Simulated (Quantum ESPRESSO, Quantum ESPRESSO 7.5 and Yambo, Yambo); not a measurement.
**TlCl (Pm-3m): G0W0 with Yambo, start to end**

How does a plane-wave GW calculation on TlCl (Pm-3m) run from the first input to the gap?

Method: PBE and many-body steps on it, plane waves, in Quantum ESPRESSO 7.5 and Yambo 5.3.0.

The database entry behind the starting cell differs from later determinations by our own check (0.1 to 0.3 % short, probably kX units), so it need not match the best structure at ambient conditions.

## 1. Set-up

The structure is cubic, space group Pm-3m (No. 221). The conventional cell has a = 3.834 Å, b = 3.834 Å, c = 3.834 Å, α = 90.00°, β = 90.00°, γ = 90.00°. Tl has 8 Cl at 3.32 Å nearest. Cl has 8 Tl at 3.32 Å nearest. Farther neighbours and most contacts between anions are not listed.

The cell and positions come from the Crystallography Open Database and are kept as given unless a step says otherwise. Spin-orbit coupling is left out unless a step names it.

## 2. Ground state

This step: Quantum ESPRESSO 7.5; DFT, PBE, plane waves, norm-conserving pseudopotentials.

The ground-state density comes first.

Input file pw.in:

```
&control
  calculation = 'scf'
  prefix = 'x'
  outdir = 'o'
  pseudo_dir = 'pseudo'
/
&system
  ibrav = 0
  nat = 2
  ntyp = 2
  ecutwfc = 54.0
  nbnd = 15
  force_symmorphic = .true.
/
&electrons
  conv_thr = 1e-10
  electron_maxstep = 80
  mixing_beta = 0.5
/
ATOMIC_SPECIES
  Tl 204.38 Tl.upf
  Cl 35.45 Cl.upf
CELL_PARAMETERS angstrom
  3.8340000000 0.0000000000 0.0000000000
  0.0000000000 3.8340000000 0.0000000000
  0.0000000000 0.0000000000 3.8340000000
ATOMIC_POSITIONS crystal
  Tl 0.0000000000 0.0000000000 0.0000000000
  Cl 0.5000000000 0.5000000000 0.5000000000
K_POINTS automatic
  6 6 6 0 0 0
```

On the command line:

```
$ OMP_NUM_THREADS=1 mpirun -n 4 pw.x -nk 4 -in pw.in > pw.out
```

The program printed:

```text
Program PWSCF v.7.5 starts

     This program is part of the open-source Quantum ESPRESSO suite
     for quantum simulation of materials; please cite
         "P. Giannozzi et al., J. Phys.:Condens. Matter 21 395502 (2009);
         "P. Giannozzi et al., J. Phys.:Condens. Matter 29 465901 (2017);
         "P. Giannozzi et al., J. Chem. Phys. 152 154105 (2020);
     in publications or presentations arising from this work. More details at
     Message from routine setup:
     using ibrav=0 with symmetry is DISCOURAGED, use correct ibrav instead

     G-vector sticks info

     bravais-lattice index     =            0
     lattice parameter (alat)  =       7.2452  a.u.
     unit-cell volume          =     380.3233 (a.u.)^3
     number of atoms/cell      =            2
     number of atomic types    =            2
     number of electrons       =        20.00
     number of Kohn-Sham states=           15
     kinetic-energy cutoff     =      54.0000  Ry
     charge density cutoff     =     216.0000  Ry
     scf convergence threshold =      1.0E-10
     mixing beta               =       0.5000
     number of iterations used =            8  plain     mixing
     Exchange-correlation= PBE
                           (   1   4   3   4   0   0   0)

     celldm(1)=   7.245210  celldm(2)=   0.000000  celldm(3)=   0.000000
     celldm(4)=   0.000000  celldm(5)=   0.000000  celldm(6)=   0.000000

     crystal axes: (cart. coord. in units of alat)
               a(1) = (   1.000000   0.000000   0.000000 )
               a(2) = (   0.000000   1.000000   0.000000 )
               a(3) = (   0.000000   0.000000   1.000000 )

     reciprocal axes: (cart. coord. in units 2 pi/alat)
               b(1) = (  1.000000  0.000000  0.000000 )
               b(2) = (  0.000000  1.000000  0.000000 )
               b(3) = (  0.000000  0.000000  1.000000 )
     Pseudo is Norm-conserving + core correction, Zval = 13.0
     Generated using ONCVPSP code by D. R. Hamann
     Using radial grid of 2032 points,  6 beta functions with:
     Pseudo is Norm-conserving + core correction, Zval =  7.0
     Generated using ONCVPSP code by D. R. Hamann
     Using radial grid of 1028 points,  6 beta functions with:
     Tl               13.00   204.38000     Tl( 1.00)
     Cl                7.00    35.45000     Cl( 1.00)

     48 Sym. Ops., with inversion, found

   Cartesian axes

     site n.     atom                  positions (alat units)
         1        Tl     tau(   1) = (   0.0000000   0.0000000   0.0000000  )
         2        Cl     tau(   2) = (   0.5000000   0.5000000   0.5000000  )

     number of k points=    20
                       cart. coord. in units 2pi/alat
        k(    1) = (   0.0000000   0.0000000   0.0000000), wk =   0.0092593
        k(    2) = (   0.0000000   0.0000000   0.1666667), wk =   0.0555556
        k(    3) = (   0.0000000   0.0000000   0.3333333), wk =   0.0555556
        k(    4) = (   0.0000000   0.0000000  -0.5000000), wk =   0.0277778
        k(    5) = (   0.0000000   0.1666667   0.1666667), wk =   0.1111111
        k(    6) = (   0.0000000   0.1666667   0.3333333), wk =   0.2222222
        k(    7) = (   0.0000000   0.1666667  -0.5000000), wk =   0.1111111
        k(    8) = (   0.0000000   0.3333333   0.3333333), wk =   0.1111111
        k(    9) = (   0.0000000   0.3333333  -0.5000000), wk =   0.1111111
        k(   10) = (   0.0000000  -0.5000000  -0.5000000), wk =   0.0277778
     [... 8 further rows ...]
        k(   19) = (   0.3333333  -0.5000000  -0.5000000), wk =   0.0555556
        k(   20) = (  -0.5000000  -0.5000000  -0.5000000), wk =   0.0092593

     Dense  grid:    20341 G-vectors     FFT dimensions: (  36,  36,  36)

     Initial potential from superposition of free atoms

     starting charge      19.9950, renormalised to      20.0000
     Starting wfcs are   13 randomized atomic wfcs +    2 random wfcs

     per-process dynamical memory:    19.0 Mb

     Self-consistent Calculation

     iteration #  1     ecut=    54.00 Ry     beta= 0.50

     Threshold (ethr) on eigenvalues was too large:
     Diagonalizing with lowered threshold

     total energy              =    -154.53122144 Ry
     estimated scf accuracy    <       0.08591225 Ry

     iteration #  2     ecut=    54.00 Ry     beta= 0.50

     total energy              =    -154.55370743 Ry
     estimated scf accuracy    <       0.00721214 Ry

     iteration #  3     ecut=    54.00 Ry     beta= 0.50

     total energy              =    -154.55469673 Ry
     estimated scf accuracy    <       0.00076385 Ry

     iteration #  4     ecut=    54.00 Ry     beta= 0.50

     total energy              =    -154.55476821 Ry
     estimated scf accuracy    <       0.00001640 Ry

     iteration #  5     ecut=    54.00 Ry     beta= 0.50

     total energy              =    -154.55476985 Ry
     estimated scf accuracy    <       0.00000481 Ry

     iteration #  6     ecut=    54.00 Ry     beta= 0.50

     total energy              =    -154.55477055 Ry
     estimated scf accuracy    <       0.00000293 Ry

     iteration #  7     ecut=    54.00 Ry     beta= 0.50

     total energy              =    -154.55477072 Ry
     estimated scf accuracy    <       0.00000024 Ry

     iteration #  8     ecut=    54.00 Ry     beta= 0.50

     total energy              =    -154.55477075 Ry
     estimated scf accuracy    <          5.0E-09 Ry

     iteration #  9     ecut=    54.00 Ry     beta= 0.50

     total energy              =    -154.55477075 Ry
     estimated scf accuracy    <          8.1E-10 Ry

     iteration # 10     ecut=    54.00 Ry     beta= 0.50

     End of self-consistent calculation

          k = 0.0000 0.0000 0.0000 (  2517 PWs)   bands (ev):

    -8.3735  -4.5262  -4.5262  -4.2807  -4.2807  -4.2807   0.8460   3.8822
     3.8822   3.8822  13.2077  13.2077  13.2232  13.2232  13.2232

          k = 0.0000 0.0000 0.1667 (  2557 PWs)   bands (ev):

    -8.3138  -4.5226  -4.4822  -4.3012  -4.3012  -4.2788   0.6068   3.9837
     3.9837   4.1079  11.0473  12.9043  12.9043  13.3775  14.8286

          k = 0.0000 0.0000 0.3333 (  2561 PWs)   bands (ev):

    -8.1883  -4.5153  -4.3981  -4.3416  -4.3416  -4.2751   0.1654   4.1986
     4.1986   4.7650   8.7424  12.2744  12.2744  13.8273  17.0630

          k = 0.0000 0.0000-0.5000 (  2560 PWs)   bands (ev):

     [... further k-points ...]

     highest occupied, lowest unoccupied level (ev):     5.4049    7.4877

!    total energy              =    -154.55477075 Ry
     estimated scf accuracy    <          3.1E-11 Ry

     The total energy is the sum of the following terms:
     one-electron contribution =     -29.43981304 Ry
     hartree contribution      =      27.73510135 Ry
     xc contribution           =     -47.33438713 Ry
     ewald contribution        =    -105.51567193 Ry

     convergence has been achieved in  10 iterations

     XML data file, charge density, pseudopotentials, collected wavefunctions

=------------------------------------------------------------------------------=
   JOB DONE.
=------------------------------------------------------------------------------=
```

The job ended after 4 s (4 MPI ranks of Arm Neoverse V1, shared host; peak memory 0.22 GiB).

Numbers from this step:

```
total energy               : -2102.8248 eV
gap                        : 2.083 eV
k of the valence top       : 0, 0, -0.5
k of the conduction bottom : 0, 0, -0.5
least direct gap           : 2.083 eV
```

The gap is direct, at (0.000, 0.000, -0.500).

## 3. Bands along the symmetry lines

Levels along a band path, at the cheap level, show where the edges lie and whether the meshes to come will hold them.

Input file pw.in:

```
&control
  calculation = 'bands'
  prefix = 'x'
  outdir = 'o'
  pseudo_dir = 'pseudo'
/
&system
  ibrav = 0
  nat = 2
  ntyp = 2
  ecutwfc = 54.0
  nbnd = 16
  force_symmorphic = .true.
/
&electrons
  conv_thr = 1e-9
  electron_maxstep = 80
  diago_full_acc = .true.
  diago_thr_init = 5e-6
/
ATOMIC_SPECIES
  Tl 204.38 Tl.upf
  Cl 35.45 Cl.upf
CELL_PARAMETERS angstrom
  3.8340000000 0.0000000000 0.0000000000
  0.0000000000 3.8340000000 0.0000000000
  0.0000000000 0.0000000000 3.8340000000
ATOMIC_POSITIONS crystal
  Tl 0.0000000000 0.0000000000 0.0000000000
  Cl 0.5000000000 0.5000000000 0.5000000000
K_POINTS crystal
  50
  0.00000000 0.00000000 0.00000000 1
  0.00000000 0.06250000 0.00000000 1
  0.00000000 0.12500000 0.00000000 1
  0.00000000 0.18750000 0.00000000 1
  0.00000000 0.25000000 0.00000000 1
  0.00000000 0.31250000 0.00000000 1
  0.00000000 0.37500000 0.00000000 1
  0.00000000 0.43750000 0.00000000 1
  0.00000000 0.50000000 0.00000000 1
  0.06250000 0.50000000 0.00000000 1
  0.12500000 0.50000000 0.00000000 1
  0.18750000 0.50000000 0.00000000 1
  0.25000000 0.50000000 0.00000000 1
  0.31250000 0.50000000 0.00000000 1
  0.37500000 0.50000000 0.00000000 1
  0.43750000 0.50000000 0.00000000 1
  0.50000000 0.50000000 0.00000000 1
  0.43750000 0.43750000 0.00000000 1
  0.37500000 0.37500000 0.00000000 1
  0.31250000 0.31250000 0.00000000 1
  0.25000000 0.25000000 0.00000000 1
  0.18750000 0.18750000 0.00000000 1
  0.12500000 0.12500000 0.00000000 1
  0.06250000 0.06250000 0.00000000 1
  0.00000000 0.00000000 0.00000000 1
  0.06250000 0.06250000 0.06250000 1
  0.12500000 0.12500000 0.12500000 1
  0.18750000 0.18750000 0.18750000 1
  0.25000000 0.25000000 0.25000000 1
  0.31250000 0.31250000 0.31250000 1
  0.37500000 0.37500000 0.37500000 1
  0.43750000 0.43750000 0.43750000 1
  0.50000000 0.50000000 0.50000000 1
  0.43750000 0.50000000 0.43750000 1
  0.37500000 0.50000000 0.37500000 1
  0.31250000 0.50000000 0.31250000 1
  0.25000000 0.50000000 0.25000000 1
  0.18750000 0.50000000 0.18750000 1
  0.12500000 0.50000000 0.12500000 1
  0.06250000 0.50000000 0.06250000 1
  0.00000000 0.50000000 0.00000000 1
  0.50000000 0.50000000 0.50000000 1
  0.50000000 0.50000000 0.43750000 1
  0.50000000 0.50000000 0.37500000 1
  0.50000000 0.50000000 0.31250000 1
  0.50000000 0.50000000 0.25000000 1
  0.50000000 0.50000000 0.18750000 1
  0.50000000 0.50000000 0.12500000 1
  0.50000000 0.50000000 0.06250000 1
  0.50000000 0.50000000 0.00000000 1
```

The program printed:

```text
[banner, memory and clock lines left out]
Program PWSCF v.7.5 starts

     Atomic positions and unit cell read from directory:
     o/x.save/

     Message from routine setup:
     using ibrav=0 with symmetry is DISCOURAGED, use correct ibrav instead

     G-vector sticks info

     bravais-lattice index     =            0
     lattice parameter (alat)  =       7.2452  a.u.
     unit-cell volume          =     380.3233 (a.u.)^3
     number of atoms/cell      =            2
     number of atomic types    =            2
     number of electrons       =        20.00
     number of Kohn-Sham states=           16
     kinetic-energy cutoff     =      54.0000  Ry
     charge density cutoff     =     216.0000  Ry
     Exchange-correlation= PBE
                           (   1   4   3   4   0   0   0)

     celldm(1)=   7.245210  celldm(2)=   0.000000  celldm(3)=   0.000000
     celldm(4)=   0.000000  celldm(5)=   0.000000  celldm(6)=   0.000000

     crystal axes: (cart. coord. in units of alat)
               a(1) = (   1.000000   0.000000   0.000000 )
               a(2) = (   0.000000   1.000000   0.000000 )
               a(3) = (   0.000000   0.000000   1.000000 )

     reciprocal axes: (cart. coord. in units 2 pi/alat)
               b(1) = (  1.000000  0.000000  0.000000 )
               b(2) = (  0.000000  1.000000  0.000000 )
               b(3) = (  0.000000  0.000000  1.000000 )
     Pseudo is Norm-conserving + core correction, Zval = 13.0
     Generated using ONCVPSP code by D. R. Hamann
     Using radial grid of 2032 points,  6 beta functions with:
     Pseudo is Norm-conserving + core correction, Zval =  7.0
     Generated using ONCVPSP code by D. R. Hamann
     Using radial grid of 1028 points,  6 beta functions with:
     Tl               13.00   204.38000     Tl( 1.00)
     Cl                7.00    35.45000     Cl( 1.00)

     48 Sym. Ops., with inversion, found

   Cartesian axes

     site n.     atom                  positions (alat units)
         1        Tl     tau(   1) = (   0.0000000   0.0000000   0.0000000  )
         2        Cl     tau(   2) = (   0.5000000   0.5000000   0.5000000  )

     number of k points=    50
                       cart. coord. in units 2pi/alat
        k(    1) = (   0.0000000   0.0000000   0.0000000), wk =   0.0400000
        k(    2) = (   0.0000000   0.0625000   0.0000000), wk =   0.0400000
        k(    3) = (   0.0000000   0.1250000   0.0000000), wk =   0.0400000
[...]
[... 38 further rows ...]
        k(   49) = (   0.5000000   0.5000000   0.0625000), wk =   0.0400000
        k(   50) = (   0.5000000   0.5000000   0.0000000), wk =   0.0400000

     Dense  grid:    20341 G-vectors     FFT dimensions: (  36,  36,  36)

     The potential is recalculated from file :
     o/x.save/charge-density

     Starting wfcs are   13 randomized atomic wfcs +    3 random wfcs

     Band Structure Calculation

     End of band structure calculation

          k = 0.0000 0.0000 0.0000 (  2517 PWs)   bands (ev):

    -8.3735  -4.5261  -4.5261  -4.2807  -4.2807  -4.2807   0.8460   3.8822
     3.8822   3.8822  13.2077  13.2077  13.2232  13.2232  13.2232  17.9163

          k = 0.0000 0.0625 0.0000 (  2533 PWs)   bands (ev):

    -8.3645  -4.5256  -4.5194  -4.2838  -4.2838  -4.2804   0.8087   3.8974
[...]
k = 0.0000 0.1250 0.0000 (  2545 PWs)   bands (ev):

[...]
k = 0.5000 0.5000 0.0625 (  2536 PWs)   bands (ev):

[...]
k = 0.5000 0.5000 0.0000 (  2544 PWs)   bands (ev):

    -8.0156  -4.4298  -4.3393  -4.3393  -4.3049  -4.2151   2.0388   2.4202
     2.4202   4.3579  10.2965  10.2965  13.8107  13.8688  16.7179  16.9052

     XML data file, pseudopotentials, collected wavefunctions
```

Elapsed: 3.3 s, on 4 MPI ranks; peak memory 0.2 GiB; 13 s of CPU time.

Numbers from this step:

```
gap                        : 2.083 eV
k of the valence top       : 0, 0.5, 0
k of the conduction bottom : 0, 0.5, 0
least direct gap           : 2.083 eV
```

The gap is 2.083 eV, as in the run before at this level.

The electronic bands at the labelled points (eV, zero at the top of the highest filled band):

| point | band 7 | band 8 | band 9 | band 10 | band 11 | band 12 | band 13 | band 14 |
| --- | --- | --- | --- | --- | --- | --- | --- | --- |
| Γ | -4.56 | -1.52 | -1.52 | -1.52 | 7.80 | 7.80 | 7.82 | 7.82 |
| halfway | -5.02 | -1.32 | -1.32 | -1.02 | 4.44 | 7.18 | 7.18 | 8.17 |
| X | -5.44 | -1.09 | -1.09 | 0.00 | 2.08 | 6.56 | 6.56 | 8.76 |
| halfway | -4.87 | -2.21 | -1.07 | -1.01 | 3.49 | 5.45 | 7.27 | 9.28 |
| M | -3.37 | -2.98 | -2.98 | -1.05 | 4.89 | 4.89 | 8.41 | 8.46 |
| halfway | -4.88 | -2.28 | -1.20 | -0.48 | 4.12 | 5.60 | 7.27 | 9.34 |
| Γ | -4.56 | -1.52 | -1.52 | -1.52 | 7.80 | 7.80 | 7.82 | 7.82 |
| halfway | -4.60 | -1.97 | -1.97 | -0.62 | 4.83 | 4.83 | 5.36 | 10.59 |
| R | -2.16 | -2.01 | -2.01 | -2.01 | 2.54 | 2.54 | 2.54 | 12.84 |
| halfway | -4.30 | -2.19 | -1.60 | -1.27 | 3.74 | 4.04 | 6.31 | 10.50 |
| X | -5.44 | -1.09 | -1.09 | 0.00 | 2.08 | 6.56 | 6.56 | 8.76 |
| jump to R | -2.16 | -2.01 | -2.01 | -2.01 | 2.54 | 2.54 | 2.54 | 12.84 |
| halfway | -2.89 | -2.56 | -2.56 | -1.57 | 3.67 | 3.67 | 4.82 | 10.16 |
| M | -3.37 | -2.98 | -2.98 | -1.05 | 4.89 | 4.89 | 8.41 | 8.46 |

The electronic bands as a text plot (rows in eV, shown from -8.0 to 7.8 only):

```
    7.5 |++++       +     +++++++++
    6.8 |+   +++++++            ++ ++                +++++     +
    6.2 | +      ++           ++     +              +   +     +
    5.5 |  +       ++      +++        +++++           ++
    4.9 |            ++++++   +         ++        ++ +       +  +
    4.2 |   +        +    ++++            +++    +  +       + ++
    3.5 |    +      +                      ++     ++++      ++
    2.9 |     +   ++                         +  ++    ++  ++
    2.2 |      +++                            ++        ++
    1.6 |
    0.9 |
    0.2 |       **                                       *
   -0.4 |    ***  **        ***      *****            ***
   -1.1 | ************************ **     *         ******    ***
   -1.7 |**       ** *    *   **************************  ****
   -2.4 |           * * ** ***               ********     ****
   -3.1 |            ******                **    *           ****
   -3.7 |             * **                        **
   -4.4 |**          *    *     *****   ***         *
   -5.0 |  ****   ***      *****     ***             ***
   -5.7 |      ***                                      **
   -6.4 |
   -7.0 |
   -7.7 |
         Γ      X      M          Γ            R        X|R     M
```

[end of part 1 of 3]

[Paths, hosts, dates, memory and timing lines, banners, echoed tables and standing remarks are left out of the program output.]

[Logs are printed without paths, hosts, clocks, repeated set-up lines and the standing remarks that a program may print on its own settings, such as how far it seeks lower states.]

[Runs of the session that timed out or met a known fault of the program may be left out.]

[Hosts, paths, dates, database ids (printed as entryN), source tags and the programs' standing remarks are cut or masked in the printed files.]
